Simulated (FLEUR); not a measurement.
# How the basis cutoff moves the magnetism of MnSe, part 2 of 3

Two starts of MnSe are run at each rung of the basis cutoff. Which rung is enough?

FLEUR MaX-R8.1; PBE with U = 3.2 eV on Mn d; all-electron FLAPW, Dirac cores, scalar-relativistic bands.

So far, largest spin moment in the muffin-tin sphere (μB): step 2 (rung 1 (Kmax 2.16 1/bohr), start ferro +) 3.99; step 3 (rung 1 (Kmax 2.16 1/bohr), start antiferro q=(0,0,1/2) +-) 3.83; step 4 (rung 2 (Kmax 2.7 1/bohr), start ferro +) 4.48; step 5 (rung 2 (Kmax 2.7 1/bohr), start antiferro q=(0,0,1/2) +-) 4.40; step 6 (rung 3 (Kmax 3.24 1/bohr), start ferro +) 4.55.

The database entry behind the starting cell is an old determination (1938), so it need not match the best structure at ambient conditions.

## (7) Rung 3 (Kmax 3.24 1/bohr), start antiferro q=(0,0,1/2) +-

The k list default-1 (kpts.xml, not shown) is a Γ-centred 6×6×3 mesh.

The input, inp.xml:

```
<?xml version="1.0" encoding="UTF-8" standalone="no"?>
<fleurInput fleurInputVersion="0.39">
   <comment>
      MnSe
   </comment>
   <calculationSetup>
      <cutoffs Kmax="3.24" Gmax="9.7" GmaxXC="9.7" numbands="0"/>
      <scfLoop itmax="130" minDistance="0.0001" maxIterBroyd="15" imix="Anderson" alpha="0.05" precondParam="0.0" spinf="2.0" sdNocoIR="T"/>
      <coreElectrons ctail="T" frcor="F" kcrel="0" coretail_lmax="0"/>
      <xcFunctional name="pbe" relativisticCorrections="F"/>
      <magnetism jspins="2"/>
      <soc l_soc="F" theta="0.0" phi="0.0" spav="F"/>
      <expertModes spex="0" secvar="F"/>
      <geometryOptimization l_f="F" forcealpha="1.0" forcemix="BFGS" epsdisp="0.00001" epsforce="0.00001"/>
      <ldaU l_linMix="F" mixParam="0.05" spinf="1.0"/>
   </calculationSetup>
   <cell>
      <bzIntegration valenceElectrons="62.0" mode="hist" fermiSmearingEnergy="0.00183747">
         <kPointListSelection listName="default-1"/>
         <xi:include xmlns:xi="http://www.w3.org/2001/XInclude" href="kpts.xml"> </xi:include>
      </bzIntegration>
      <xi:include xmlns:xi="http://www.w3.org/2001/XInclude" href="sym.xml"> </xi:include>
      <bulkLattice scale="1.0">
         <bravaisMatrix>
            <row-1>    0.0000000000000000     5.4991030225859996     5.4991030225859996</row-1>
            <row-2>    5.4991030225859996     0.0000000000000000     5.4991030225859996</row-2>
            <row-3>   10.9982060451719992    10.9982060451719992     0.0000000000000000</row-3>
         </bravaisMatrix>
      </bulkLattice>
   </cell>
   <atomSpecies>
      <species name="Manganese 4.500" element="Mn" atomicNumber="25">
         <mtSphere radius="2.32" gridPoints="767" logIncrement="0.016"/>
         <atomicCutoffs lmax="8" lnonsphr="6"/>
         <electronConfig flipSpins="F">
            <coreConfig>(1s1/2) (2s1/2) (2p1/2) (2p3/2)</coreConfig>
            <valenceConfig>(3s1/2) (3p1/2) (3p3/2) (4s1/2) (3d3/2) (3d5/2)</valenceConfig>
            <stateOccupation state="(3d3/2)" spinUp="1.75" spinDown="0.25"/>
            <stateOccupation state="(3d5/2)" spinUp="3.0" spinDown="0.0"/>
         </electronConfig>
         <energyParameters s="4" p="4" d="3" f="4"/>
         <ldaU l="2" U="3.2" J="0.0" l_amf="F"/>
         <lo type="SCLO" l="0" n="3" eDeriv="0"/>
         <lo type="SCLO" l="1" n="3" eDeriv="0"/>
      </species>
      <species name="Manganese -4.500" element="Mn" atomicNumber="25">
         <mtSphere radius="2.32" gridPoints="767" logIncrement="0.016"/>
         <atomicCutoffs lmax="8" lnonsphr="6"/>
         <electronConfig flipSpins="F">
            <coreConfig>(1s1/2) (2s1/2) (2p1/2) (2p3/2)</coreConfig>
            <valenceConfig>(3s1/2) (3p1/2) (3p3/2) (4s1/2) (3d3/2) (3d5/2)</valenceConfig>
            <stateOccupation state="(3d3/2)" spinUp="0.25" spinDown="1.75"/>
            <stateOccupation state="(3d5/2)" spinUp="0.0" spinDown="3.0"/>
         </electronConfig>
         <energyParameters s="4" p="4" d="3" f="4"/>
         <ldaU l="2" U="3.2" J="0.0" l_amf="F"/>
         <lo type="SCLO" l="0" n="3" eDeriv="0"/>
         <lo type="SCLO" l="1" n="3" eDeriv="0"/>
      </species>
      <species name="Selenium (Se)" element="Se" atomicNumber="34">
         <mtSphere radius="2.32" gridPoints="767" logIncrement="0.016"/>
         <atomicCutoffs lmax="8" lnonsphr="6"/>
         <electronConfig flipSpins="F">
            <coreConfig>(1s1/2) (2s1/2) (2p1/2) (2p3/2) (3s1/2) (3p1/2) (3p3/2)</coreConfig>
            <valenceConfig>(4s1/2) (3d3/2) (3d5/2) (4p1/2) (4p3/2)</valenceConfig>
            <stateOccupation state="(4p1/2)" spinUp="0.666667" spinDown="0.666667"/>
            <stateOccupation state="(4p3/2)" spinUp="1.333333" spinDown="1.333333"/>
         </electronConfig>
         <energyParameters s="4" p="4" d="3" f="4"/>
      </species>
   </atomSpecies>
   <atomGroups>
      <atomGroup species="Manganese 4.500">
         <relPos label="                   1">.0000000000 .0000000000 .0000000000</relPos>
         <force calculate="T" relaxXYZ="TTT"/>
      </atomGroup>
      <atomGroup species="Manganese -4.500">
         <relPos label="                   2">.0000000000 .0000000000 1.000/2.000</relPos>
         <force calculate="T" relaxXYZ="TTT"/>
      </atomGroup>
      <atomGroup species="Selenium (Se)">
         <relPos label="                   3">1.000/4.000 1.000/4.000 1.000/8.000</relPos>
         <force calculate="T" relaxXYZ="TTT"/>
      </atomGroup>
      <atomGroup species="Selenium (Se)">
         <relPos label="                   4">1.000/4.000 1.000/4.000 -3.000/8.000</relPos>
         <force calculate="T" relaxXYZ="TTT"/>
      </atomGroup>
   </atomGroups>
   <output dos="F" band="F" slice="F">
      <bandDOS minEnergy="-.5*Htr" maxEnergy="0.5*Htr" sigma="0.015" storeEVData="T"/>
      <plotting iplot="0" polar="F">
         <plot TwoD="T" vec1="  1.0  0.0  0.0" vec2="  0.0  1.0  0.0" vec3="  0.0  0.0  1.0" zero="  0.0  0.0  0.0" file="plot"/>
      </plotting>
      <moessbauerParams electricFieldGradient="F" isomerShift="F" coreHyperfine="F" valenceHyperfine="F"/>
   </output>
</fleurInput>
```

The input, crystal.txt:

```
MnSe
&input film=F cartesian=F /
0.00000000000  2.91000000000  2.91000000000
2.91000000000  0.00000000000  2.91000000000
5.82000000000  5.82000000000  0.00000000000
1.8897261246
1.0 1.0 1.0

4
25 0.00000000000  0.00000000000  0.00000000000 : 4.500
25 0.00000000000  0.00000000000  0.50000000000 : -4.500
34 0.25000000000  0.25000000000  0.12500000000
34 0.25000000000  0.25000000000  0.62500000000

&kpt div1=6 div2=6 div3=3 gamma=T /
```

Run with:

```console
OMP_NUM_THREADS=1 inpgen -f crystal.txt > inpgen.log  # inp.xml is then edited as shown
OMP_NUM_THREADS=1 mpirun -n 4 fleur_MPI > fleur.log
```

Run time: 95 s. Hardware: 4 MPI ranks of Arm Neoverse N1, shared host; peak memory 0.44 GiB.

Numbers from this step:

```yaml
free_energy: -195315.5275 eV
program_s_band_gap_on_this_mesh_in_a_metal_only_a_level_spacing: 1.807 eV
magnetization: 0 μB
final_state: antiferromagnetic
largest_moment: 4.484 μB
```

This start lies -71.3 meV a seeded atom from the first, a change of +0.9 meV since rung 2; its largest moment is 4.48 μB.

## (8) Rung 4 (Kmax 3.78 1/bohr), start ferro +

The k list default-1 (kpts.xml, not shown) is a Γ-centred 6×6×6 mesh.

Changes to inp.xml since step 7:

```diff
@@ -6,3 +6,3 @@
    <calculationSetup>
-      <cutoffs Kmax="3.24" Gmax="9.7" GmaxXC="9.7" numbands="0"/>
+      <cutoffs Kmax="3.78" Gmax="11.3" GmaxXC="11.3" numbands="0"/>
       <scfLoop itmax="130" minDistance="0.0001" maxIterBroyd="15" imix="Anderson" alpha="0.05" precondParam="0.0" spinf="2.0" sdNocoIR="T"/>
@@ -17,3 +17,3 @@
    <cell>
-      <bzIntegration valenceElectrons="62.0" mode="hist" fermiSmearingEnergy="0.00183747">
+      <bzIntegration valenceElectrons="31.0" mode="hist" fermiSmearingEnergy="0.00183747">
          <kPointListSelection listName="default-1"/>
@@ -26,3 +26,3 @@
             <row-2>    5.4991030225859996     0.0000000000000000     5.4991030225859996</row-2>
-            <row-3>   10.9982060451719992    10.9982060451719992     0.0000000000000000</row-3>
+            <row-3>    5.4991030225859996     5.4991030225859996     0.0000000000000000</row-3>
          </bravaisMatrix>
@@ -39,16 +39,2 @@
             <stateOccupation state="(3d5/2)" spinUp="3.0" spinDown="0.0"/>
-         </electronConfig>
-         <energyParameters s="4" p="4" d="3" f="4"/>
-         <ldaU l="2" U="3.2" J="0.0" l_amf="F"/>
-         <lo type="SCLO" l="0" n="3" eDeriv="0"/>
-         <lo type="SCLO" l="1" n="3" eDeriv="0"/>
-      </species>
-      <species name="Manganese -4.500" element="Mn" atomicNumber="25">
-         <mtSphere radius="2.32" gridPoints="767" logIncrement="0.016"/>
-         <atomicCutoffs lmax="8" lnonsphr="6"/>
-         <electronConfig flipSpins="F">
-            <coreConfig>(1s1/2) (2s1/2) (2p1/2) (2p3/2)</coreConfig>
-            <valenceConfig>(3s1/2) (3p1/2) (3p3/2) (4s1/2) (3d3/2) (3d5/2)</valenceConfig>
-            <stateOccupation state="(3d3/2)" spinUp="0.25" spinDown="1.75"/>
-            <stateOccupation state="(3d5/2)" spinUp="0.0" spinDown="3.0"/>
          </electronConfig>
@@ -76,12 +62,4 @@
       </atomGroup>
-      <atomGroup species="Manganese -4.500">
-         <relPos label="                   2">.0000000000 .0000000000 1.000/2.000</relPos>
-         <force calculate="T" relaxXYZ="TTT"/>
-      </atomGroup>
       <atomGroup species="Selenium (Se)">
-         <relPos label="                   3">1.000/4.000 1.000/4.000 1.000/8.000</relPos>
-         <force calculate="T" relaxXYZ="TTT"/>
-      </atomGroup>
-      <atomGroup species="Selenium (Se)">
-         <relPos label="                   4">1.000/4.000 1.000/4.000 -3.000/8.000</relPos>
+         <relPos label="                   2">1.000/4.000 1.000/4.000 1.000/4.000</relPos>
          <force calculate="T" relaxXYZ="TTT"/>
```

The input, crystal.txt:

```
MnSe
&input film=F cartesian=F /
0.00000000000  2.91000000000  2.91000000000
2.91000000000  0.00000000000  2.91000000000
2.91000000000  2.91000000000  0.00000000000
1.8897261246
1.0 1.0 1.0

2
25 0.00000000000  0.00000000000  0.00000000000 : 4.500
34 0.25000000000  0.25000000000  0.25000000000

&kpt div1=6 div2=6 div3=6 gamma=T /
```

The job ended after 19 s (4 MPI ranks; peak memory 0.21 GiB; 77 s of CPU time).

Read from the output:

```
free energy                                                       : -97658.1171 eV
program's band gap on this mesh (in a metal only a level spacing) : 0.8077 eV
magnetization                                                     : 5 μB
final state                                                       : ferromagnetic
largest moment                                                    : 4.563 μB
```

The largest moment moves by +0.01 μB from rung 3, at 1.5 times its CPU time.

## (9) Rung 4 (Kmax 3.78 1/bohr), start antiferro q=(0,0,1/2) +-

The k list default-1 (kpts.xml, not shown) is a Γ-centred 6×6×3 mesh.

Changes to inp.xml since step 8:

```diff
@@ -17,3 +17,3 @@
    <cell>
-      <bzIntegration valenceElectrons="31.0" mode="hist" fermiSmearingEnergy="0.00183747">
+      <bzIntegration valenceElectrons="62.0" mode="hist" fermiSmearingEnergy="0.00183747">
          <kPointListSelection listName="default-1"/>
@@ -26,3 +26,3 @@
             <row-2>    5.4991030225859996     0.0000000000000000     5.4991030225859996</row-2>
-            <row-3>    5.4991030225859996     5.4991030225859996     0.0000000000000000</row-3>
+            <row-3>   10.9982060451719992    10.9982060451719992     0.0000000000000000</row-3>
          </bravaisMatrix>
@@ -39,2 +39,16 @@
             <stateOccupation state="(3d5/2)" spinUp="3.0" spinDown="0.0"/>
+         </electronConfig>
+         <energyParameters s="4" p="4" d="3" f="4"/>
+         <ldaU l="2" U="3.2" J="0.0" l_amf="F"/>
+         <lo type="SCLO" l="0" n="3" eDeriv="0"/>
+         <lo type="SCLO" l="1" n="3" eDeriv="0"/>
+      </species>
+      <species name="Manganese -4.500" element="Mn" atomicNumber="25">
+         <mtSphere radius="2.32" gridPoints="767" logIncrement="0.016"/>
+         <atomicCutoffs lmax="8" lnonsphr="6"/>
+         <electronConfig flipSpins="F">
+            <coreConfig>(1s1/2) (2s1/2) (2p1/2) (2p3/2)</coreConfig>
+            <valenceConfig>(3s1/2) (3p1/2) (3p3/2) (4s1/2) (3d3/2) (3d5/2)</valenceConfig>
+            <stateOccupation state="(3d3/2)" spinUp="0.25" spinDown="1.75"/>
+            <stateOccupation state="(3d5/2)" spinUp="0.0" spinDown="3.0"/>
          </electronConfig>
@@ -62,4 +76,12 @@
       </atomGroup>
+      <atomGroup species="Manganese -4.500">
+         <relPos label="                   2">.0000000000 .0000000000 1.000/2.000</relPos>
+         <force calculate="T" relaxXYZ="TTT"/>
+      </atomGroup>
       <atomGroup species="Selenium (Se)">
-         <relPos label="                   2">1.000/4.000 1.000/4.000 1.000/4.000</relPos>
+         <relPos label="                   3">1.000/4.000 1.000/4.000 1.000/8.000</relPos>
+         <force calculate="T" relaxXYZ="TTT"/>
+      </atomGroup>
+      <atomGroup species="Selenium (Se)">
+         <relPos label="                   4">1.000/4.000 1.000/4.000 -3.000/8.000</relPos>
          <force calculate="T" relaxXYZ="TTT"/>
```

The input, crystal.txt:

```
MnSe
&input film=F cartesian=F /
0.00000000000  2.91000000000  2.91000000000
2.91000000000  0.00000000000  2.91000000000
5.82000000000  5.82000000000  0.00000000000
1.8897261246
1.0 1.0 1.0

4
25 0.00000000000  0.00000000000  0.00000000000 : 4.500
25 0.00000000000  0.00000000000  0.50000000000 : -4.500
34 0.25000000000  0.25000000000  0.12500000000
34 0.25000000000  0.25000000000  0.62500000000

&kpt div1=6 div2=6 div3=3 gamma=T /
```

Elapsed: 3.1 min, on 4 MPI ranks; peak memory 0.49 GiB.

Read from the output:

| Item | Value |
| --- | --- |
| free energy | -195316.3756 eV |
| program's band gap on this mesh (in a metal only a level spacing) | 1.790 eV |
| magnetization | 0 μB |
| final state | antiferromagnetic |
| largest moment | 4.493 μB |

This start lies -70.7 meV a seeded atom from the first, a change of +0.7 meV since rung 3; its largest moment is 4.49 μB.

## (10) Rung 5 (Kmax 4.32 1/bohr), start ferro +

The k list default-1 (kpts.xml, not shown) is a Γ-centred 6×6×6 mesh.

Changes to inp.xml since step 9:

```diff
@@ -6,3 +6,3 @@
    <calculationSetup>
-      <cutoffs Kmax="3.78" Gmax="11.3" GmaxXC="11.3" numbands="0"/>
+      <cutoffs Kmax="4.32" Gmax="13.0" GmaxXC="13.0" numbands="0"/>
       <scfLoop itmax="130" minDistance="0.0001" maxIterBroyd="15" imix="Anderson" alpha="0.05" precondParam="0.0" spinf="2.0" sdNocoIR="T"/>
@@ -17,3 +17,3 @@
    <cell>
-      <bzIntegration valenceElectrons="62.0" mode="hist" fermiSmearingEnergy="0.00183747">
+      <bzIntegration valenceElectrons="31.0" mode="hist" fermiSmearingEnergy="0.00183747">
          <kPointListSelection listName="default-1"/>
@@ -26,3 +26,3 @@
             <row-2>    5.4991030225859996     0.0000000000000000     5.4991030225859996</row-2>
-            <row-3>   10.9982060451719992    10.9982060451719992     0.0000000000000000</row-3>
+            <row-3>    5.4991030225859996     5.4991030225859996     0.0000000000000000</row-3>
          </bravaisMatrix>
@@ -39,16 +39,2 @@
             <stateOccupation state="(3d5/2)" spinUp="3.0" spinDown="0.0"/>
-         </electronConfig>
-         <energyParameters s="4" p="4" d="3" f="4"/>
-         <ldaU l="2" U="3.2" J="0.0" l_amf="F"/>
-         <lo type="SCLO" l="0" n="3" eDeriv="0"/>
-         <lo type="SCLO" l="1" n="3" eDeriv="0"/>
-      </species>
-      <species name="Manganese -4.500" element="Mn" atomicNumber="25">
-         <mtSphere radius="2.32" gridPoints="767" logIncrement="0.016"/>
-         <atomicCutoffs lmax="8" lnonsphr="6"/>
-         <electronConfig flipSpins="F">
-            <coreConfig>(1s1/2) (2s1/2) (2p1/2) (2p3/2)</coreConfig>
-            <valenceConfig>(3s1/2) (3p1/2) (3p3/2) (4s1/2) (3d3/2) (3d5/2)</valenceConfig>
-            <stateOccupation state="(3d3/2)" spinUp="0.25" spinDown="1.75"/>
-            <stateOccupation state="(3d5/2)" spinUp="0.0" spinDown="3.0"/>
          </electronConfig>
@@ -76,12 +62,4 @@
       </atomGroup>
-      <atomGroup species="Manganese -4.500">
-         <relPos label="                   2">.0000000000 .0000000000 1.000/2.000</relPos>
-         <force calculate="T" relaxXYZ="TTT"/>
-      </atomGroup>
       <atomGroup species="Selenium (Se)">
-         <relPos label="                   3">1.000/4.000 1.000/4.000 1.000/8.000</relPos>
-         <force calculate="T" relaxXYZ="TTT"/>
-      </atomGroup>
-      <atomGroup species="Selenium (Se)">
-         <relPos label="                   4">1.000/4.000 1.000/4.000 -3.000/8.000</relPos>
+         <relPos label="                   2">1.000/4.000 1.000/4.000 1.000/4.000</relPos>
          <force calculate="T" relaxXYZ="TTT"/>
```

The input, crystal.txt:

```
MnSe
&input film=F cartesian=F /
0.00000000000  2.91000000000  2.91000000000
2.91000000000  0.00000000000  2.91000000000
2.91000000000  2.91000000000  0.00000000000
1.8897261246
1.0 1.0 1.0

2
25 0.00000000000  0.00000000000  0.00000000000 : 4.500
34 0.25000000000  0.25000000000  0.25000000000

&kpt div1=6 div2=6 div3=6 gamma=T /
```

Wall time 37 s (4 MPI ranks); peak memory 0.22 GiB; 2.5 min of CPU time.

This step gave:

* free energy: -97658.1901 eV
* program's band gap on this mesh (in a metal only a level spacing): 0.8021 eV
* magnetization: 5 μB
* final state: ferromagnetic
* largest moment: 4.563 μB

The largest moment is that of rung 4, at 1.9 times its CPU time.

## (11) Rung 5 (Kmax 4.32 1/bohr), start antiferro q=(0,0,1/2) +-

The k list default-1 (kpts.xml, not shown) is a Γ-centred 6×6×3 mesh.

Changes to inp.xml since step 10:

```diff
@@ -17,3 +17,3 @@
    <cell>
-      <bzIntegration valenceElectrons="31.0" mode="hist" fermiSmearingEnergy="0.00183747">
+      <bzIntegration valenceElectrons="62.0" mode="hist" fermiSmearingEnergy="0.00183747">
          <kPointListSelection listName="default-1"/>
@@ -26,3 +26,3 @@
             <row-2>    5.4991030225859996     0.0000000000000000     5.4991030225859996</row-2>
-            <row-3>    5.4991030225859996     5.4991030225859996     0.0000000000000000</row-3>
+            <row-3>   10.9982060451719992    10.9982060451719992     0.0000000000000000</row-3>
          </bravaisMatrix>
@@ -39,2 +39,16 @@
             <stateOccupation state="(3d5/2)" spinUp="3.0" spinDown="0.0"/>
+         </electronConfig>
+         <energyParameters s="4" p="4" d="3" f="4"/>
+         <ldaU l="2" U="3.2" J="0.0" l_amf="F"/>
+         <lo type="SCLO" l="0" n="3" eDeriv="0"/>
+         <lo type="SCLO" l="1" n="3" eDeriv="0"/>
+      </species>
+      <species name="Manganese -4.500" element="Mn" atomicNumber="25">
+         <mtSphere radius="2.32" gridPoints="767" logIncrement="0.016"/>
+         <atomicCutoffs lmax="8" lnonsphr="6"/>
+         <electronConfig flipSpins="F">
+            <coreConfig>(1s1/2) (2s1/2) (2p1/2) (2p3/2)</coreConfig>
+            <valenceConfig>(3s1/2) (3p1/2) (3p3/2) (4s1/2) (3d3/2) (3d5/2)</valenceConfig>
+            <stateOccupation state="(3d3/2)" spinUp="0.25" spinDown="1.75"/>
+            <stateOccupation state="(3d5/2)" spinUp="0.0" spinDown="3.0"/>
          </electronConfig>
@@ -62,4 +76,12 @@
       </atomGroup>
+      <atomGroup species="Manganese -4.500">
+         <relPos label="                   2">.0000000000 .0000000000 1.000/2.000</relPos>
+         <force calculate="T" relaxXYZ="TTT"/>
+      </atomGroup>
       <atomGroup species="Selenium (Se)">
-         <relPos label="                   2">1.000/4.000 1.000/4.000 1.000/4.000</relPos>
+         <relPos label="                   3">1.000/4.000 1.000/4.000 1.000/8.000</relPos>
+         <force calculate="T" relaxXYZ="TTT"/>
+      </atomGroup>
+      <atomGroup species="Selenium (Se)">
+         <relPos label="                   4">1.000/4.000 1.000/4.000 -3.000/8.000</relPos>
          <force calculate="T" relaxXYZ="TTT"/>
```

The input, crystal.txt:

```
MnSe
&input film=F cartesian=F /
0.00000000000  2.91000000000  2.91000000000
2.91000000000  0.00000000000  2.91000000000
5.82000000000  5.82000000000  0.00000000000
1.8897261246
1.0 1.0 1.0

4
25 0.00000000000  0.00000000000  0.00000000000 : 4.500
25 0.00000000000  0.00000000000  0.50000000000 : -4.500
34 0.25000000000  0.25000000000  0.12500000000
34 0.25000000000  0.25000000000  0.62500000000

&kpt div1=6 div2=6 div3=3 gamma=T /
```

Elapsed: 8.9 min, on 4 MPI ranks; peak memory 0.62 GiB; 35 min of CPU time.

This step gave:

* free energy: -195316.5234 eV
* program's band gap on this mesh (in a metal only a level spacing): 1.783 eV
* magnetization: 0 μB
* final state: antiferromagnetic
* largest moment: 4.493 μB

This start lies -71.6 meV a seeded atom from the first, a change of -0.9 meV since rung 4; its largest moment is 4.49 μB.

[end of part 2 of 3]

[Logs and program files are shortened in this print: banners, set-up blocks, solver, clock and traceback lines can be left out without a mark of their own.]

[Logs are printed without paths, hosts, clocks, repeated set-up lines and the standing remarks that a program may print on its own settings, such as how far it seeks lower states.]

[Hosts, paths, dates, database ids (printed as entryN), source tags and the programs' standing remarks are cut or masked in the printed files.]

[Where a cell is said to come from a database of computed structures, the database is the Materials Project.]
